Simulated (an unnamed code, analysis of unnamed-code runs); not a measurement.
# H adatom (on top) on monolayer As2S3, part 3 of 3

Question: how strongly does the H adatom (on top) bind to monolayer As2S3, in which spin state, and does it put states into the gap? Model: a cell of 30 host atoms with 1 H put in, with vacuum above and below.

unnamed code; plane-wave PAW DFT, PBEsol; supercells relaxed in a periodic cell with vacuum, the primitive cell and the final single points with the Coulomb interaction cut along the normal.

So far. Step 4 (Band edges against the vacuum level): The band edges were searched for over the zone, on the density of this mesh. The valence top lies 5.78 eV and the conduction bottom 3.82 eV below the vacuum level: a gap of 1.96 eV. Step 5 (Relaxing the neutral defect): With the common shift of the atoms taken out, the largest displacement is 0.70 Å, and the sheet with its defect is 1.57 Å thicker than the perfect one.

## (6) Energies and states on the vacuum scale

Level of this step: plane-wave PAW DFT, PBEsol, Coulomb cut-off along the normal; single point of a defect in a monolayer on the structure relaxed with PBEsol (unnamed code).

Single points with the cut-off give energies without the images along the normal, and levels against the vacuum; the images in the plane remain.

The cell differs from the one that the last finished run ended in (c 22.000 → 37.000 Å).

Contents of q0_M1.point.pbesol/input.yaml:

```yaml
crystal:
  lattice:
    - [12.47271434, 0.07548953, 0.0]
    - [-0.06519543, 11.36740051, 0.0]
    - [0.0, 0.0, 37.0]
  atoms:
    - { symbol: As, position: [-0.00279023, -0.00346993, 0.48129024] }
    - { symbol: As, position: [0.16564908, 0.49698183, 0.51856062] }
[... 9 atom lines left out ...]
    - { symbol: As, position: [0.49340337, 0.50587375, 0.52178228] }
[... 3 atom lines left out ...]
    - { symbol: S, position: [0.60854017, 0.36707399, 0.544001] }
[... 5 atom lines left out ...]
    - { symbol: As, position: [0.82887766, 0.49430812, 0.51851352] }
[... 1 atom line left out ...]
    - { symbol: As, position: [0.68120226, 0.26576125, 0.46737188] }
[... 4 atom lines left out ...]
    - { symbol: S, position: [0.77393484, 0.14013841, 0.50328659] }
[... 1 atom line left out ...]
    - { symbol: H, position: [0.60746256, 0.42056672, 0.57705299] }
  periodic: [true, true, false]
basis:
  ecutwfc: 420
  xc_grid: 2
hamiltonian:
  xc: pbesol
kpoints:
  mp_grid: { grid: [1, 1, 1] }
magnetization:
  spin_polarized: true
  initial_magnetization: 1
  spin_locking: { lock_magnetization: hard }
scf:
  occupations: { method: fermi_dirac, width: 0.01 }
  max_iter: 100
output:
  forces: true
  eigenvalues: true
  eigenstates: { localisation: true }
  populations: true
checkpoint:
  write: "../q0_M1.point.pbesol.run"
  compress: false
  write_wavefunctions: false
  write_every: 100000
```

Command:

```console
$ dft run input.yaml --threads 4 --pin off --max-ram 15073MiB --backend cpu --events-out ev --progress --plain --runs-dir out
```

Numbers of over 12 decimals in the logs are rounded to 6 here.

The program printed:

```text
[...]
Crystal: 31 atoms, lattice volume = 5246.129 Å³
Basis set: ecut = 420 eV, 102451 PW (Γ), exchange–correlation on 180×160×500 points (8 copies of the dense FFT grid, shifted against one another)
Bands: 176, of which v1, the nominal top of the filled ones, is band 145 counted from 1 (144 counted from 0)
Symmetry: 1 space group operations
[...]
k-points: 1
[...]
Starting moments: Σ|m| = 1 μB on 31 of 31 sites
[...]
SCF iter   1: F=—  HF=-73705.676436 eV  |F-HF|=—  |Δ(HF+E_count)|=         —  Δρ=7.18e-3 (↑7.03e-3 ↓7.18e-3)  dr2=1.32e1  dr2_m=8.21e-2  M=1.000 μB ∫|m|=1.027 μB  β_m=0.30  ethr=3.10e-3  ⟨swp⟩=8.5  Hψ=1475  notcnv=0  defer=15
[...]
SCF iter  16: F=-73702.234210 eV  HF=-73702.234210 eV  |F-HF|=2.17e-9  |Δ(HF+E_count)|=  1.60e-10  Δρ=6.07e-8 (↑5.65e-8 ↓6.07e-8)  dr2=1.71e-9  dr2_m=9.08e-11  M=1.000 μB ∫|m|=1.112 μB  ethr=1.22e-12  ⟨swp⟩=3.0  Hψ=666  notcnv=0
SCF 1 converged in 16 iterations: F = -73702.234210 eV  dr2 = 1.71e-9
[...]
SCF converged after 16 iterations
[...]
Magnetization: 1.0000 μB (145.0000 up, 144.0000 down)
Absolute magnetization: 1.1102 μB (∫|ρ↑−ρ↓|, with the PAW one-centre terms)
[...]
Per-site moments (μB) at R_I (Å): [(0.00126967, 0.929934), (0.000497627, 0.929037), (0.000561421, 0.928154), [... 28 left out ...]
Free energy (F): -73702.234210 eV
[...]
Internal energy: -73702.234210 eV  (E = F + TS)
E sigma→0 (E₀):  -73702.234210 eV
Fermi energy:    -4.587403 (↑ -4.210154, ↓ -5.046525) eV
[...]
--- Forces (eV/Å), atoms counted from 1 ---
  atom   1  As     0.00146077    -0.00388601    -0.00162028
  atom   2  As    -0.01014427    -0.00027625     0.00212519
  [... 9 atoms left out ...]
  atom  12  As    -0.01626894     0.00928018    -0.01180917
  [... 3 atoms left out ...]
  atom  16  S      0.01311440    -0.01788383    -0.00657801
  [... 1 atom left out ...]
  atom  18  S      0.00619865     0.00371341     0.00920197
  atom  19  S     -0.00253017    -0.00078537    -0.00717665
  atom  20  S     -0.00423713    -0.00228589    -0.00039694
  [... 1 atom left out ...]
  atom  22  As     0.00039099    -0.00297997    -0.00697825
  [... 1 atom left out ...]
  atom  24  As    -0.01806709     0.00131792     0.00060442
  [... 1 atom left out ...]
  atom  26  S      0.00060138    -0.00610841     0.00508657
  [... 2 atoms left out ...]
  atom  29  S      0.01055574    -0.00305616     0.00460242
  [... 1 atom left out ...]
  atom  31  H      0.00638674     0.00543258     0.00054839
  max |Σ_I F_I| component: 2.50e-5 eV/Å
--- Band table (eV) ---
[...]
° read free of the cell's end (the report's vacuum.weakly_bound_levels)
--- Löwdin populations: 31 sites ---
  site symbol       q [e]    m [muB]
     0     As     14.5640     0.0044
     1     As     14.5680     0.0009
  [... 9 atoms left out ...]
    11     As     14.5636     0.0034
  [... 3 atoms left out ...]
    15      S      6.1557     0.0243
  [... 1 atom left out ...]
    17      S      6.1563     0.0295
    18      S      6.1870     0.0038
    19      S      6.1937     0.0006
  [... 1 atom left out ...]
    21     As     14.5858     0.0716
  [... 1 atom left out ...]
    23     As     14.7802     0.5973
  [... 1 atom left out ...]
    25      S      6.1755     0.0005
  [... 2 atoms left out ...]
    28      S      6.1472     0.1043
  [... 1 atom left out ...]
    30      H      0.8510     0.0159
  spilling = 0.006888 (of n_electrons = 289.000000)
```

Elapsed: 89 s, on 4 threads of Arm Neoverse V1, shared host; peak memory 5.8 GiB.

With the cut-off the largest force on the relaxed structure is 0.023 eV/Å, so the structure stays at rest.

From eigenstates.tsv, first k-point; energies on the run's zero. The participation number counts the atoms that a state is spread over, of 31; bands count from 0.

```csv
spin,band,energy (eV),occupation,participation,largest share on,share
down,138,-6.161,1.00,12.3,S15,0.20
down,139,-6.142,1.00,13.9,S7,0.15
down,140,-6.125,1.00,14.8,S17,0.13
down,141,-5.994,1.00,22.2,S10,0.08
down,142,-5.848,1.00,20.6,S20,0.07
down,143,-5.767,1.00,20.7,S16,0.08
down,144,-4.326,0.00,5.0,As24,0.42
down,145,-3.531,0.00,21.9,As3,0.08
down,146,-3.244,0.00,23.8,As13,0.07
down,147,-3.188,0.00,23.8,As23,0.07
down,148,-3.092,0.00,25.5,As2,0.06
up,139,-6.156,1.00,15.6,S27,0.13
up,140,-6.144,1.00,16.8,S5,0.12
up,141,-6.005,1.00,21.9,S10,0.09
up,142,-5.869,1.00,20.2,S20,0.08
up,143,-5.786,1.00,20.6,S20,0.08
up,144,-4.849,1.00,4.8,As24,0.42
up,145,-3.571,0.00,22.6,As3,0.07
up,146,-3.276,0.00,22.9,As22,0.08
up,147,-3.202,0.00,24.0,As23,0.07
up,148,-3.105,0.00,25.0,As14,0.07
up,149,-3.084,0.00,15.1,As21,0.13
```

Under PBEsol at the zone centre alone, the highest filled state is spin up, spread over 5 of 31 atoms, and the lowest empty one, 0.52 eV above it, is spin down, spread over 5 of 31 atoms.

Valence electrons by atom (Löwdin), nearest atoms first, with the excess over far atoms of the same element, which can also hold differences between inequivalent host sites (the log counts sites from 0):

```csv
atom,distance from the centre (Å),electrons,excess
H31,0.70,0.851,-
S16,1.01,6.156,-0.026
As12,2.90,14.564,-0.003
As22,3.59,14.586,0.019
S29,4.06,6.147,-0.034
As24,4.07,14.780,0.213
S19,4.12,6.187,0.005
S20,4.28,6.194,0.012
```

The largest moments in the atoms' spheres: As24 0.20, S29 0.06, As22 0.03, S28 0.02, S18 0.02, S25 0.01 μB.

Formation energy from total energies, with H (H2 molecule) as references:

```csv
total moment (μB),formation energy (eV)
1,0.79
```

Levels in the gap that spread over about a quarter of the atoms at most (wider ones, and those within about 0.1 eV of an edge, are left out):

```csv
spin,occupation,above the perfect sheet's valence top (eV),atoms it spreads over
down,0.00,1.46,5.0
up,1.00,0.93,4.8
```

## (7) Outcome

```
valence top of the perfect sheet below vacuum                               : 5.78 eV
gap of the perfect sheet (PBEsol)                                           : 1.96 eV
largest displacement, common shift taken out                                : 0.70 Å
height of the adatom over the sheet's highest atom                          : 1.22 Å
shortest bond of the adatom                                                 : S 1.37 Å
formation energy, elements as references (PBEsol)                           : 0.79 eV
moment of the lowest state among those obtained                             : 1 μB
levels over 0.1 eV inside the gap, on about a quarter of the atoms or fewer : 2
```

**Reading.** Under PBEsol the neutral adatom costs 0.79 eV against the perfect sheet and the elements' reference phases, with the moment held at 1 μB, the only one obtained. A positive value against the bulk element means that adatoms would rather gather into the element's own phase than spread over the sheet. 2 localised Kohn–Sham levels lie inside the gap, counting those on about a quarter of the atoms or fewer and clear of the band edges; the highest filled one is 0.93 eV above the valence top; the lowest empty one is 0.51 eV below the conduction bottom. What this leaves open: the images lie 11.4 Å apart in the plane; semilocal functionals make the gap too small and spread bound carriers; Kohn–Sham levels are not transition levels, and excitons, strong in sheets, are left out; a free-standing sheet, no substrate.

[Logs are printed without paths, hosts, clocks, repeated set-up lines and the standing remarks that a program may print on its own settings, such as how far it seeks lower states.]

[Hosts, paths, dates, database ids (printed as entryN), source tags and the programs' standing remarks are cut or masked in the printed files.]

[Maps of the electrostatic potential energy from the unnamed code leave out the sawtooth potential of an applied field or a dipole correction, so their vacuum need not be flat.]
